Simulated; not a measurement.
# How LiPS3 absorbs and reflects light, part 2 of 2

Aim: the dielectric function of LiPS3, and the optical constants that follow from it.

DFT, PBE, plane-wave PAW, default files, scalar-relativistic, independent-particle optical response without local fields.

So far. Step 2 (Ground state and bands): There is a gap, 1.85 eV on the path, so no carriers' term is needed. The cell is left with a pressure of 2.8 GPa and forces up to 0.77 eV/Å, as it stands unrelaxed at this level.

### 3. Spectrum

The spectrum is a sum over vertical transitions between filled and empty bands at the fixed density, so many empty bands are needed.

This step: DFT, PBE, plane-wave PAW, default files, scalar-relativistic, independent-particle optical response without local fields.

File input.yaml:

```yaml
crystal:
  lattice:
    - [5.5578, -3.5035, 0.0]
    - [5.5578, 3.5035, 0.0]
    - [-3.7957895619, 0.0, 5.3074392707]
  atoms:
    - { symbol: S, position: [0.6808, 0.6808, 0.0615] }
    - { symbol: S, position: [0.3192, 0.3192, 0.9385] }
    - { symbol: S, position: [0.8022, 0.8022, 0.6739] }
    - { symbol: S, position: [0.1978, 0.1978, 0.3261] }
    - { symbol: S, position: [0.7788, 0.2212, 0.5] }
    - { symbol: S, position: [0.2212, 0.7788, 0.5] }
    - { symbol: P, position: [0.8461, 0.8461, 0.4194] }
    - { symbol: P, position: [0.1539, 0.1539, 0.5806] }
    - { symbol: Li, position: [0.2407, 0.7593, 0.0] }
    - { symbol: Li, position: [0.7593, 0.2407, 0.0] }
kpoints:
  mp_grid: { grid: [4, 4, 4] }
scf:
  occupations: { method: fixed }
hamiltonian:
  xc: pbe
  pseudopotentials: { kind: paw }
output:
  optics:
    e_range: [0, 14]
    de: 0.05
    sigma: 0.15
    nscf_kmesh: { grid: [4, 4, 4] }
    bands: { spectra_wanted_up_to: 14 }
```

Started as:

```console
dft run input.yaml --threads 4 --pin off --max-ram 8192MiB --backend cpu --events-out ev --progress --plain --runs-dir out
```

Numbers of over 12 decimals in the logs are rounded to 6 here.

Output:

```text
[...]
Crystal: 10 atoms, lattice volume = 206.690 Å³
Basis set: ecut = 420 eV, 3981 PW (Γ)
Bands: 36, of which v1, the nominal top of the filled ones, is band 26 counted from 1 (25 counted from 0)
Symmetry: 4 space group operations
[...]
k-points: 24 of 64
[...]
SCF iter   1: F=—  HF=-7338.764250 eV  |F-HF|=—  |Δ(HF+E_count)|=         —  Δρ=1.49e-3  dr2=4.21e-3  ethr=1.77e-3  ⟨swp⟩=5.0  Hψ=3746  notcnv=0  defer=169
[...]
SCF iter  10: F=-7338.761327 eV  HF=-7338.761327 eV  |F-HF|=7.28e-12  |Δ(HF+E_count)|=  4.09e-11  Δρ=4.28e-8  dr2=5.28e-12  ethr=1.00e-12  ⟨swp⟩=13.5  Hψ=4493  notcnv=0
SCF 1 converged in 10 iterations: F = -7338.761327 eV  dr2 = 5.28e-12
[...]
NSCF: frozen V_eff on 24 k-points
[...]
output.optics: what the bands over the 82 summed would add to eps1, eps2 and the energy-loss function is held between a lower and an upper bound (8 Lanczos steps). eps1, eps2 and their loss function (loss_summed_bands) are given on every row as the summed bands alone make them. Along an axis, on a row where the two bounds hold the loss function to about 1 % of the greater of itself and 0.5 % of |1/eps|, its cell (loss_completed) is given, with the completed eps1 and eps2 that it is formed of (a cell that is left empty reads nan in the table and null in the record). The two bounds hold it so along every axis on all 281 rows up to 14.000 eV. [rest of the remark cut]
SCF converged after 10 iterations
Free energy (F): -7338.761327 eV
[...]
Internal energy: -7338.761327 eV  (E = F + TS)
E sigma→0 (E₀):  -7338.761327 eV
Fermi energy:    3.818099 eV
[...]
--- Band table (eV; the first three rows and the last of 24) ---
  k-point 0: bands = [... 22 lower, 3.0232, 3.2784, 3.3833, 3.8181, 6.0549, 6.5650, 7.0020, 7.7848, ... 6 higher]
  k-point 1: bands = [... 22 lower, 3.0406, 3.2101, 3.4074, 3.4249, 5.7978, 6.6555, 6.7530, 7.7489, ... 6 higher]
  k-point 2: bands = [... 22 lower, 3.0510, 3.1052, 3.1056, 3.1805, 5.6711, 6.5615, 6.6374, 7.9688, ... 6 higher]
  k-point 23: bands = [... 22 lower, 3.0466, 3.1116, 3.1118, 3.3390, 6.4197, 6.7626, 7.3942, 7.7586, ... 6 higher]
```

Wall time 45 s (4 threads of Arm Neoverse V2, shared host); peak memory 1.8 GiB; 2.9 min of CPU time.

This step gave:

* electronic dielectric constant ε∞, mean over x, y and z (by symmetry where fewer were run): 6.150
* absorption onset, first axis (α over 10⁴ cm⁻¹, or the direct gap if that lies higher): 2.237 eV
* main peak of Im epsilon, first axis: 7.478 eV
* photocurrent from vertical transitions in a film 500 nm thick on a perfect mirror (two passes), AM1.5G, no front reflection, all carriers collected: 9.804 mA/cm²
* least direct gap on the mesh: 2.237 eV
* bands summed: 82
* spectra valid up to: 18.64 eV
* program's estimate of the k-sum error in Im epsilon: 0.11 %
* electrons in the f-sum: 40.37

The Im ε has structure finer than the step of the table below, so its rows give means over 0.5 eV, whole bins alone (the curve runs from 0 to 14 eV). Peaks (eV: height): E ∥ x 3.35: 8.15, 7.50: 14.6; E ∥ y 3.70: 4.56, 8.35: 13.1; E ∥ z 3.55: 4.94, 5.35: 10.8, 8.25: 8.73.

Im ε against photon energy; means over each step:

```
photon energy (eV)   E ∥ x   E ∥ y   E ∥ z
               1.5       0       0       0
               2.0  0.0573  0.0556  0.0221
               2.5    2.08    1.50   0.999
               3.0    4.77    1.84    2.72
               3.5    7.51    3.65    4.39
               4.0    5.69    3.48    3.71
               4.5    6.11    2.49    4.69
               5.0    5.90    2.40    8.39
               5.5    4.42    2.76    9.50
               6.0    4.34    3.21    5.56
               6.5    5.77    4.89    6.29
               7.0    8.67    5.75    6.52
               7.5    13.1    7.52    7.69
               8.0    7.69    9.12    8.26
               8.5    5.49    11.2    6.79
               9.0    4.99    6.89    6.12
               9.5    4.11    5.70    4.89
              10.0    3.45    4.43    3.75
              10.5    2.71    3.70    2.73
              11.0    2.08    2.75    2.10
              11.5    1.55    2.29    1.61
              12.0    1.38    1.74    1.37
              12.5    1.08    1.36    1.30
              13.0   0.955    1.07    1.02
              13.5   0.822   0.937   0.861
```

Re ε against photon energy:

```
photon energy (eV)   E ∥ x   E ∥ y   E ∥ z
               0.0    6.81    5.37    6.27
               0.5    6.88    5.41    6.32
               1.0    7.11    5.54    6.49
               1.5    7.57    5.82    6.82
               2.0    8.61    6.44    7.48
               2.5    10.3    7.16    8.75
               3.0    11.0    7.34    8.91
               3.5    6.56    6.92    8.16
               4.0    5.83    4.30    7.32
               4.5    4.74    4.94    8.60
               5.0    3.55    5.12    8.31
               5.5    3.55    5.66    2.32
               6.0    5.35    6.25    2.39
               6.5    5.98    6.17    4.04
               7.0    6.33    6.41    2.67
               7.5   0.637    5.40    2.63
               8.0   -3.17    5.94   0.687
               8.5   -2.87   -1.73   -2.20
               9.0   -2.01   -2.77   -1.40
               9.5   -2.62   -2.65   -2.89
              10.0   -2.52   -2.53   -2.96
              10.5   -2.29   -2.54   -2.73
              11.0   -2.24   -2.43   -2.07
              11.5   -1.80   -2.17   -1.93
              12.0   -1.53   -1.91   -1.43
              12.5   -1.28   -1.66   -1.31
              13.0   -1.05   -1.31   -1.20
              13.5  -0.903   -1.00   -1.01
              14.0  -0.733  -0.882  -0.822
```

Values under 1 per cm are given as 1. Absorption coefficient against photon energy:

```
photon energy (eV)  E ∥ x (1/cm)  E ∥ y (1/cm)  E ∥ z (1/cm)
             0.000             1             1             1
             0.500             1             1             1
             1.000             1             1             1
             1.500             1             1             1
             2.000          77.5           215          33.3
             2.500         96903         93288         44781
             3.000         1.9e5         88580         1.3e5
             3.500         4.8e5         2.3e5         2.8e5
             4.000         4.3e5         3.1e5         2.7e5
             4.500         5.6e5         2.4e5         3.4e5
             5.000         6.7e5         2.5e5         6.7e5
             5.500         5.6e5         3.2e5         1.1e6
             6.000         5.2e5         3.6e5         7.9e5
             6.500         7.0e5         6.2e5         8.6e5
             7.000         1.0e6         7.4e5         1.0e6
             7.500         2.0e6         1.1e6         1.3e6
             8.000         1.9e6         1.2e6         1.6e6
             8.500         1.8e6         2.2e6         1.8e6
             9.000         1.8e6         2.1e6         1.8e6
             9.500         1.8e6         2.1e6         2.0e6
            10.000         1.9e6         2.0e6         2.0e6
            10.500         1.8e6         2.0e6         1.9e6
            11.000         1.8e6         1.9e6         1.8e6
            11.500         1.7e6         1.9e6         1.7e6
            12.000         1.6e6         1.8e6         1.6e6
            12.500         1.5e6         1.7e6         1.6e6
            13.000         1.5e6         1.6e6         1.5e6
            13.500         1.4e6         1.5e6         1.5e6
            14.000         1.3e6         1.5e6         1.4e6
```

Table of refractive index n and extinction k by photon energy:

```
photon energy (eV)  n, E ∥ x  k, E ∥ x  n, E ∥ y  k, E ∥ y
               0.0      2.61         0      2.32         0
               0.5      2.62         0      2.33         0
               1.0      2.67         0      2.35         0
               1.5      2.75         0      2.41         0
               2.0      2.93    3.8e-4      2.54   0.00106
               2.5      3.23     0.382      2.70     0.368
               3.0      3.38     0.631      2.72     0.291
               3.5      2.89      1.34      2.71     0.643
               4.0      2.63      1.05      2.21     0.768
               4.5      2.50      1.22      2.29     0.535
               5.0      2.30      1.32      2.32     0.503
               5.5      2.14      1.01      2.45     0.569
               6.0      2.47     0.857      2.57     0.584
               6.5      2.67      1.06      2.66     0.946
               7.0      2.90      1.45      2.74      1.04
               7.5      2.76      2.65      2.73      1.43
               8.0      1.53      2.35      2.84      1.47
               8.5      1.26      2.11      2.22      2.58
               9.0      1.33      1.94      1.51      2.25
               9.5      1.02      1.91      1.39      2.14
              10.0     0.955      1.85      1.14      1.95
              10.5     0.799      1.71     0.989      1.88
              11.0     0.640      1.63     0.765      1.74
              11.5     0.529      1.44     0.706      1.63
              12.0     0.523      1.34     0.575      1.50
              12.5     0.437      1.22     0.486      1.38
              13.0     0.431      1.11     0.435      1.22
              13.5     0.397      1.03     0.428      1.09
              14.0     0.389     0.940     0.450      1.04
```

Loss function −Im 1/ε at q → 0 against energy loss; read off at these points:

```
energy loss (eV)   E ∥ x   E ∥ y   E ∥ z
            1.50       0       0       0
            2.00  3.0e-5  1.3e-4  1.6e-5
            2.50  0.0221  0.0360  0.0135
            3.00  0.0305  0.0282  0.0308
            3.50  0.0752  0.0580  0.0532
            4.00  0.0857   0.113  0.0552
            4.50   0.102  0.0805  0.0480
            5.00   0.123  0.0736  0.0602
            5.35   0.144  0.0684  0.0784
            5.50   0.138  0.0699  0.0962
            6.00  0.0909  0.0624   0.158
            6.50  0.0834  0.0794   0.113
            7.00  0.0758  0.0775   0.136
            7.50  0.0682  0.0866   0.117
            8.00   0.116  0.0795   0.125
            8.50   0.146  0.0854   0.142
            9.00   0.168   0.126   0.154
            9.50   0.177   0.140   0.154
           10.00   0.187   0.170   0.164
           10.50   0.215   0.184   0.183
           11.00   0.223   0.205   0.241
           11.50   0.274   0.230   0.254
           12.00   0.325   0.261   0.350
           12.50   0.382   0.294   0.381
           13.00   0.472   0.375   0.410
           13.50   0.551   0.497   0.488
           14.00   0.682   0.566   0.599
```

From ε follow the optical constants at some laser and lamp lines:

```
wavelength (nm)   n x    k x  R (%) x      1/α x   n y    k y  R (%) y      1/α y
           1550  2.64  0.000     20.4  over 1 mm  2.34  0.000     16.1  over 1 mm
           1064  2.69  0.000     21.0  over 1 mm  2.37  0.000     16.5  over 1 mm
            800  2.76  0.000     22.0  over 1 mm  2.42  0.000     17.2  over 1 mm
            532  3.23  0.164     27.9     257 nm  2.75  0.147     21.9     287 nm
            450  3.22  0.448     28.5      80 nm  2.52  0.276     19.2     130 nm
            365  3.04  1.319     32.7      22 nm  2.68  0.574     22.7      51 nm
            308  2.64  1.060     26.5      23 nm  2.20  0.750     18.6      33 nm
```

Rows near the edge hang on the gap, which this functional as a rule makes too small, and phonon-assisted absorption is left out.

Through 1 µm of it, D65 light comes out orange (x = 0.577, y = 0.421; 28 % transmitted). A larger true gap would move the edge to shorter wavelengths and change the colour.

The f-sum over the summed bands holds 40.4 of the cell's 52 electrons outside the frozen cores, 16 of which lie in bands more than 12 eV below the Fermi level, whose transitions come at higher energies. Up to 14 eV the strength has a mean oscillator energy of 6.4 eV, close to the main peak.

### 4. Static response with local fields

A static field by perturbation theory: the induced potential is included, and the Born charges come with it.

This step: DFT, PBE, plane-wave PAW, default files, scalar-relativistic, static field response by perturbation theory with local fields.

Changes to input.yaml since step 3:

```diff
@@ -23,8 +23,2 @@
   pseudopotentials: { kind: paw }
-output:
-  optics:
-    e_range: [0, 14]
-    de: 0.05
-    sigma: 0.15
-    nscf_kmesh: { grid: [4, 4, 4] }
-    bands: { spectra_wanted_up_to: 14 }
+dielectric: {}
```

Output:

```text
[...]
Crystal: 10 atoms, lattice volume = 206.690 Å³
Basis set: ecut = 420 eV, 3981 PW (Γ), exchange–correlation on 90×90×90 points (8 copies of the dense FFT grid, shifted against one another)
Bands: 36, of which v1, the nominal top of the filled ones, is band 26 counted from 1 (25 counted from 0)
Symmetry: 4 space group operations
k-points: 36 of 64 (irreducible under 1 space group operation, time reversal used)
[...]
SCF iter   1: F=—  HF=-7338.764471 eV  |F-HF|=—  |Δ(HF+E_count)|=         —  Δρ=1.49e-3  dr2=4.24e-3  ethr=1.77e-3  ⟨swp⟩=5.1  Hψ=5615  notcnv=0  defer=254
[...]
SCF iter   9: F=-7338.761296 eV  HF=-7338.761296 eV  |F-HF|=3.09e-11  |Δ(HF+E_count)|=  7.22e-10  Δρ=1.43e-7  dr2=4.43e-11  ethr=1.00e-12  ⟨swp⟩=12.3  Hψ=7857  notcnv=0
SCF 1 converged in 9 iterations: F = -7338.761296 eV  dr2 = 4.43e-11
[...]
DFPT response loops at Γ: preconditioner auto → Resta (q_TF=auto, 2.168 Å⁻¹)  ε∞=5.7 (no band partly filled); β = 1.00, the filter's whole step (`scf.mixing.beta` (0.50) is not read by the response loops at its default; to damp them type it under 1.00, their step now; it binds the ground state too); Broyden in place of MSR1
── the response to a field inside a basis, on 4×4×4 k-points: an SCF that follows is theirs, and a resumed run solves both again ──
Bands: 27, of which v1, the nominal top of the filled ones, is band 26 counted from 1 (25 counted from 0)
k-points: 20 of 64
[...]
Eigensolver: Dense (20 Hₖ)
SCF iter   1: F=—  HF=-7338.717297 eV  |F-HF|=—  |Δ(HF+E_count)|=         —  Δρ=1.57e-4  dr2=1.41e-5  ethr=1.00e-1
[...]
SCF iter   3: F=-7338.717320 eV  HF=-7338.717320 eV  |F-HF|=1.43e-8  |Δ(HF+E_count)|=   7.14e-6  Δρ=5.11e-6  dr2=7.97e-8  ethr=8.57e-9
SCF 1 converged in 3 iterations: F = -7338.717320 eV  dr2 = 7.97e-8
[...]
SCF converged after 9 iterations
Free energy (F): -7338.761296 eV
[...]
Internal energy: -7338.761296 eV  (E = F + TS)
E sigma→0 (E₀):  -7338.761296 eV
Fermi energy:    3.818104 eV
[...]
--- Band table (eV; the first three rows and the last of 36) ---
  k-point 0: bands = [... 22 lower, 3.0232, 3.2784, 3.3833, 3.8181, 6.0549, 6.5650, 7.0020, 7.7848, ... 6 higher]
  k-point 1: bands = [... 22 lower, 3.0406, 3.2101, 3.4074, 3.4249, 5.7978, 6.6555, 6.7530, 7.7489, ... 6 higher]
  k-point 2: bands = [... 22 lower, 3.0510, 3.1052, 3.1056, 3.1805, 5.6711, 6.5615, 6.6374, 7.9688, ... 6 higher]
  k-point 35: bands = [... 22 lower, 3.0466, 3.1116, 3.1118, 3.3390, 6.4197, 6.7626, 7.3942, 7.7586, ... 6 higher]
--- Dielectric response (ions clamped): 3 representative field directions + reference, inside a basis on a mesh of 64 k-points (Σ response iterations 15) ---
  ε∞ (high-frequency dielectric tensor):
        6.017043    -0.000000     0.097423
       -0.000000     4.460873    -0.000000
        0.097423    -0.000000     5.044022
  Born effective charges Z* (e; rows j = field, columns β = displacement):
    site 0:
        -1.41615    0.00000   -0.63063
         0.00000   -0.75234    0.00000
        -0.61556    0.00000   -2.17130
    site 1:
        -1.41615    0.00000   -0.63063
         0.00000   -0.75234    0.00000
        -0.61556    0.00000   -2.17130
    site 2:
        -1.89593    0.00000    0.73749
         0.00000   -0.91360    0.00000
         0.14982    0.00000   -1.56094
    site 3:
        -1.89593    0.00000    0.73749
         0.00000   -0.91360    0.00000
         0.14982    0.00000   -1.56094
    site 4:
        -1.66873    0.00000   -0.13537
         0.00000   -0.51919    0.00000
        -0.26977    0.00000   -0.75746
    site 5:
        -1.66873    0.00000   -0.13537
         0.00000   -0.51919    0.00000
        -0.26977    0.00000   -0.75746
    site 6:
         3.85607   -0.00000    0.09745
        -0.00000    1.00318   -0.00000
         0.30482   -0.00000    3.13319
    site 7:
         3.85607   -0.00000    0.09745
        -0.00000    1.00318   -0.00000
         0.30482   -0.00000    3.13319
    site 8:
         1.12474   -0.00000   -0.06893
        -0.00000    1.18195   -0.00000
         0.43070   -0.00000    1.35650
    site 9:
         1.12474   -0.00000   -0.06893
        -0.00000    1.18195   -0.00000
         0.43070   -0.00000    1.35650
  Z* charge neutrality: 1.084e-2 e pre-enforcement
  solved inside a basis spanned on kpoints, on 4×4×4 k-points, its susceptibility summed on 8×8×8: ε∞ is read to err by 2.1e-2, Z* by 1.8e-2 e (field_mesh: kpoints solves on kpoints); Z* is corrected for what the basis lacks
```

Wall time 61 s (4 threads); peak memory 1.7 GiB; 3.9 min of CPU time.

This step gave:

```
electronic dielectric constant ε∞, mean over x, y and z (by symmetry where fewer were run) : 5.174
```

ε∞ with local fields:

```
6.02 0.00 0.10
0.00 4.46 0.00
0.10 0.00 5.04
```

Diagonal elements. Born, by row:

```
atom  Z*xx (e)  Z*yy (e)  Z*zz (e)
  S1    -1.416    -0.752    -2.171
  S2    -1.416    -0.752    -2.171
  S3    -1.896    -0.914    -1.561
  S4    -1.896    -0.914    -1.561
  S5    -1.669    -0.519    -0.757
  S6    -1.669    -0.519    -0.757
  P7     3.856     1.003     3.133
  P8     3.856     1.003     3.133
 Li9     1.125     1.182     1.357
Li10     1.125     1.182     1.357
```

The principal values of the ε∞ with local fields are 4.46, 5.03 and 6.03.

### 5. Outcome

```
gap on the path                                                                                                                                     : 1.85 eV
least direct gap on the path                                                                                                                        : 2.24 eV
electronic dielectric constant ε∞, mean over x, y and z (by symmetry where fewer were run) (independent particles)                                  : 6.15
absorption onset, first axis (α over 10⁴ cm⁻¹, or the direct gap if that lies higher)                                                               : 2.24 eV
main peak of Im epsilon, first axis                                                                                                                 : 7.48 eV
photocurrent from vertical transitions in a film 500 nm thick on a perfect mirror (two passes), AM1.5G, no front reflection, all carriers collected : 9.80 mA/cm²
electronic dielectric constant ε∞, mean over x, y and z (by symmetry where fewer were run) (static response with local fields)                      : 5.17
```

In words: At this level (PBE, independent particles) LiPS3 has a mean ε∞ = 6.15 (5.17 with local fields) and n = 2.64 at 1550 nm (E ∥ x); absorption sets in near 2.2 eV, and Im ε peaks at 7.5 eV (E ∥ x). The gap is indirect (1.85 eV), so absorption without phonons can begin only at the direct gap of 2.24 eV. Absorption passes 10⁴ cm⁻¹ from the direct gap on, 2.24 eV, inside the visible range. Distinct maxima of Im ε, read by a parabola through the highest points, lie at 3.33 eV (8.2), 4.37 eV (6.3) and 7.48 eV (15) for E ∥ x. The static values by axis are 6.81 (x), 5.37 (y), 6.27 (z). The f-sum over the summed bands holds 40.4 of the cell's 52 electrons outside the frozen cores, 16 of which lie in bands more than 12 eV below the Fermi level, whose transitions come at higher energies. Up to 14 eV the strength has a mean oscillator energy of 6.4 eV, close to the main peak. Through 1 µm of it, D65 light comes out orange (x = 0.577, y = 0.421; 28 % transmitted). A larger true gap would move the edge to shorter wavelengths and change the colour. With local fields and the functional's kernel the static response is 5.17 against 6.15 for independent particles (-16 %). In the base spectrum excitons and phonon-assisted transitions are missing, and so are local fields; PBE gaps are as a rule too small, which pulls the onset down and ε∞ up. In the base run ε includes the program's bounded estimate of what the bands above those summed add.

[Logs are printed without paths, hosts, clocks, repeated set-up lines and the standing remarks that a program may print on its own settings, such as how far it seeks lower states.]

[Hosts, paths, dates, database ids (printed as entryN), source tags and the programs' standing remarks are cut or masked in the printed files.]
